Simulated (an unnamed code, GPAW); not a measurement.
# Cost against accuracy in the optics of PtSe2 (model structure), part 2 of 2

Settings are changed, step by step, from a base run on PtSe2 (model structure). The cell was made here by substitution or stacking, whether or not such a phase is known. The cell is first relaxed with the unnamed code.

GPAW 26.7.0; DFT, PBE, plane-wave PAW (GPAW data sets), scalar-relativistic, RPA, optical limit.

So far. Step 5 (Dielectric function, RPA): The most distinct maxima of the absorbance of the free sheet, E ∥ x lie at 2.02 and 2.82 eV, the highest at 2.02 eV.  Step 6 (Broadening, 0.5 eV): The static polarisability goes from 7.15 to 6.86 Å and the strongest peak, at 2.01 eV before, now lies at 2.87 eV (another peak of like height takes the lead).

## 8. Another setting tried

In this try the input is made faulty on purpose, to show what that does.

df.py reads:

```python
from gpaw.response.df import DielectricFunction

df = DielectricFunction('full.gpw', frequencies={'type': 'nonlinear', 'domega0': 0.03, 'omega2': 8},
                        ecut=30,
                        eta=0.005,
                        nbands=27,
                        truncation='2D',
                        txt='df.txt')
for direction in ['x']:
    df.get_polarizability(xc='RPA', direction=direction, filename=f'df_{direction}.csv')
```

On the command line:

```bash
OMP_NUM_THREADS=1 python df.py
```

Numbers of over 12 decimals in the logs are rounded to 6 here.

The log of the run:

```text
Using integrator: PointIntegrator
NonLinearFrequencyDescriptor(from 0.000 to 65.392 eV, 498 points)
Nonperiodic BCs:  [False False  True]
Using integrator: PointIntegrator
NonLinearFrequencyDescriptor(from 0.000 to 65.392 eV, 498 points)
Nonperiodic BCs:  [False False  True]

Calculating chi0 body with:
    Ground state adapter containing:
    Number of spins: 1
    Number of kpoints: 324
    Number of irreducible kpoints: 91
    Number of completely occupied states: 14
    Number of partially occupied states: 14

    Linear response parametrization:
    q_c: [0.0, 0.0, 0.0]
    Number of frequency points: 498
    Planewave cutoff: 30.0
    Number of bands: 27
    Number of planewaves: 95
    Broadening (eta): 0.005

Integrating chi0 body.

Symmetries of q_c:
    Direct symmetries (Uq -> q): 2
    Indirect symmetries (TUq -> q): 2
In total 4 allowed symmetries.

91 groups of equivalent kpoints. 71.913580% reduction.

Integral kind: spectral function

Calculating chi0 optical extensions with:
    Ground state adapter containing:
    Number of spins: 1
    Number of kpoints: 324
    Number of irreducible kpoints: 91
    Number of completely occupied states: 14
    Number of partially occupied states: 14

    Linear response parametrization:
    Number of frequency points: 498
    Planewave cutoff: 30.0
    Number of bands: 27
    Number of planewaves: 95
    Broadening (eta): 0.005
Integrating chi0 head and wings.

Symmetries of q_c:
    Direct symmetries (Uq -> q): 2
    Indirect symmetries (TUq -> q): 2
In total 4 allowed symmetries.

91 groups of equivalent kpoints. 71.913580% reduction.

Integral kind: spectral function wings
```

The run finished. A setting was moved off its sound value on purpose, so it serves as a test and not as the result.

The fault put into the input: a broadening far under the mesh's level spacing.

The base run's input doesn't have this fault.

The static polarisability goes from 7.15 to 7.19 Å. The lines are 0.005 eV wide here and 0.15 eV there, which moves peaks by itself.

The absorbance of the free sheet has structure finer than the step of the table below, so its rows give means over 0.1 eV, whole bins alone (the curve runs from 0 to 5.51 eV). Peaks (eV: height): sound run 2.02: 12.0, 2.82: 11.4; this run 1.59: 18.1, 1.77: 23.5, 2.02: 23.1, 2.10: 20.2, 2.51: 16.4, 2.82: 18.3, 3.59: 16.7.

The runs together. The absorbance of the free sheet by photon energy; means over each step:

| photon energy (eV) | sound run (%) | this run (%) |
| --- | --- | --- |
| 0.1 | 0.00291 | 9.8e-5 |
| 0.2 | 0.0112 | 3.8e-4 |
| 0.3 | 0.0255 | 8.6e-4 |
| 0.4 | 0.0468 | 0.00158 |
| 0.5 | 0.0768 | 0.00260 |
| 0.6 | 0.118 | 0.00402 |
| 0.7 | 0.175 | 0.00599 |
| 0.8 | 0.255 | 0.00874 |
| 0.9 | 0.367 | 0.0127 |
| 1.0 | 0.531 | 0.0186 |
| 1.1 | 0.785 | 0.0282 |
| 1.2 | 1.20 | 0.0455 |
| 1.3 | 1.96 | 0.0849 |
| 1.4 | 3.40 | 0.479 |
| 1.5 | 5.74 | 5.30 |
| 1.6 | 8.29 | 12.1 |
| 1.7 | 10.5 | 12.3 |
| 1.8 | 11.8 | 18.6 |
| 1.9 | 11.8 | 10.5 |
| 2.0 | 11.9 | 15.5 |
| 2.1 | 11.4 | 14.7 |
| 2.2 | 9.96 | 7.10 |
| 2.3 | 9.18 | 6.14 |
| 2.4 | 9.34 | 8.11 |
| 2.5 | 9.91 | 11.9 |
| 2.6 | 10.4 | 9.43 |
| 2.7 | 10.9 | 10.7 |
| 2.8 | 11.3 | 16.0 |
| 2.9 | 10.9 | 11.3 |
| 3.0 | 10.1 | 8.29 |
| 3.1 | 9.82 | 11.0 |
| 3.2 | 9.34 | 9.43 |
| 3.3 | 8.91 | 5.21 |
| 3.4 | 9.27 | 9.50 |
| 3.5 | 9.79 | 11.1 |
| 3.6 | 9.75 | 12.1 |
| 3.7 | 9.44 | 7.05 |
| 3.8 | 9.24 | 13.2 |
| 3.9 | 8.44 | 7.12 |
| 4.0 | 7.63 | 5.41 |
| 4.1 | 7.23 | 7.82 |
| 4.2 | 6.82 | 6.21 |
| 4.3 | 6.34 | 5.04 |
| 4.4 | 6.11 | 4.33 |
| 4.5 | 6.21 | 6.11 |
| 4.6 | 6.35 | 6.15 |
| 4.7 | 6.28 | 6.41 |
| 4.8 | 6.19 | 4.27 |
| 4.9 | 6.35 | 6.68 |
| 5.0 | 6.49 | 6.28 |
| 5.1 | 6.50 | 7.06 |
| 5.2 | 6.28 | 5.86 |
| 5.3 | 5.96 | 4.89 |
| 5.4 | 5.84 | 3.24 |

## 9. Scissors of 1 eV

The gap is opened by hand; the transitions move up and the static response falls.

Changes to df.py since step 8:

```diff
@@ -4,5 +4,6 @@
                         ecut=30,
-                        eta=0.005,
+                        eta=0.15,
                         nbands=27,
                         truncation='2D',
+                        eshift=1,
                         txt='df.txt')
```

On the command line:

```bash
OMP_NUM_THREADS=1 python df.py
```

The log of the run:

```text
Using integrator: PointIntegrator
NonLinearFrequencyDescriptor(from 0.000 to 65.392 eV, 498 points)
Nonperiodic BCs:  [False False  True]
Using integrator: PointIntegrator
NonLinearFrequencyDescriptor(from 0.000 to 65.392 eV, 498 points)
Nonperiodic BCs:  [False False  True]

Calculating chi0 body with:
    Ground state adapter containing:
    Number of spins: 1
    Number of kpoints: 324
    Number of irreducible kpoints: 91
    Number of completely occupied states: 14
    Number of partially occupied states: 14

    Linear response parametrization:
    q_c: [0.0, 0.0, 0.0]
[...]
Calculating chi0 optical extensions with:
    Ground state adapter containing:
    Number of spins: 1
    Number of kpoints: 324
    Number of irreducible kpoints: 91
    Number of completely occupied states: 14
    Number of partially occupied states: 14

    Linear response parametrization:
    Number of frequency points: 498
    Planewave cutoff: 30.0
    Number of bands: 27
    Number of planewaves: 95
    Broadening (eta): 0.15
Integrating chi0 head and wings.

Symmetries of q_c:
    Direct symmetries (Uq -> q): 2
    Indirect symmetries (TUq -> q): 2
In total 4 allowed symmetries.

91 groups of equivalent kpoints. 71.913580% reduction.

Integral kind: spectral function wings
```

Read-outs, printed or worked out from the files:

| Property | Result |
| --- | --- |
| static polarisability along x | 5.219 Å |
| strongest absorbance peak | 2.815 eV |
| peak absorbance | 17.37 % |

The runs together. Absorbance of the free sheet against photon energy; read off at these points:

| photon energy (eV) | base run (%) | scissors of 1 eV (%) |
| --- | --- | --- |
| 0.000 | 0 | 0 |
| 0.250 | 0.0171 | 0.00508 |
| 0.500 | 0.0764 | 0.0211 |
| 0.750 | 0.210 | 0.0509 |
| 1.000 | 0.527 | 0.101 |
| 1.250 | 1.50 | 0.182 |
| 1.500 | 5.71 | 0.320 |
| 1.750 | 11.4 | 0.577 |
| 2.000 | 12.0 | 1.13 |
| 2.250 | 9.37 | 2.76 |
| 2.500 | 9.94 | 9.21 |
| 2.750 | 11.2 | 16.8 |
| 2.819 | 11.4 | 17.4 |
| 3.000 | 10.1 | 17.0 |
| 3.250 | 9.02 | 13.1 |
| 3.500 | 9.82 | 13.5 |
| 3.552 | 9.90 | 13.8 |
| 3.750 | 9.37 | 14.8 |
| 4.000 | 7.60 | 13.2 |
| 4.250 | 6.58 | 11.6 |
| 4.500 | 6.22 | 12.4 |
| 4.750 | 6.18 | 11.7 |
| 5.000 | 6.50 | 9.47 |
| 5.250 | 6.12 | 8.11 |
| 5.500 | 6.23 | 7.58 |

The static polarisability goes from 7.15 to 5.22 Å and the strongest peak goes from 2.01 to 2.82 eV.

## 10. Result

Missteps, static runs and runs along another axis are left out of this table.

The series side by side:

| no. | run | static polarisability along x (Å) | strongest absorbance peak (eV) |
| --- | --- | --- | --- |
| 1 | dielectric function, RPA | 7.154 | 2.014 |
| 2 | broadening, 0.5 eV | 6.858 | 2.866 |
| 3 | scissors of 1 eV | 5.219 | 2.815 |

## 11. Summary of results

| Property | Result |
| --- | --- |
| static polarisability along x | 7.15 Å |
| strongest absorbance peak | 2.01 eV |
| peak absorbance | 12.0 % |

What this shows: The static polarisability, missteps apart, moves most in “scissors of 1 eV” (-27 %) and “broadening, 0.5 eV” (-4 %). In the base run the highest peak of the absorbance is 12.0 % of normally incident light, at 2.01 eV (E ∥ x, up to 6 eV). Across the runs of step 10 the static polarisability along x runs from 5.22 Å (scissors of 1 eV) to 7.15 Å (dielectric function, RPA). Excitons and phonon-assisted transitions are missing; PBE gaps are as a rule too small, which pulls the onset down and the polarisability up. Spin-orbit coupling is left out although heavy atoms are present. The sum runs over mesh points, so small or evenly spaced maxima can still be ripples of the mesh. The curves end at 6 eV, about where the summed bands run out. GPAW gives the polarisability directly, with the Coulomb interaction cut off across the sheet. In this version of GPAW the matrix elements of the optical limit are incomplete, which can lower ε − 1 by up to a tenth where first-row anions or d states rule, and shift it by more in d metals.

[Machine, clock and banner lines and Python warnings are left out of the logs.]

[Logs are printed without paths, hosts, clocks, repeated set-up lines and the standing remarks that a program may print on its own settings, such as how far it seeks lower states.]

[Hosts, paths, dates, database ids (printed as entryN), source tags and the programs' standing remarks are cut or masked in the printed files.]
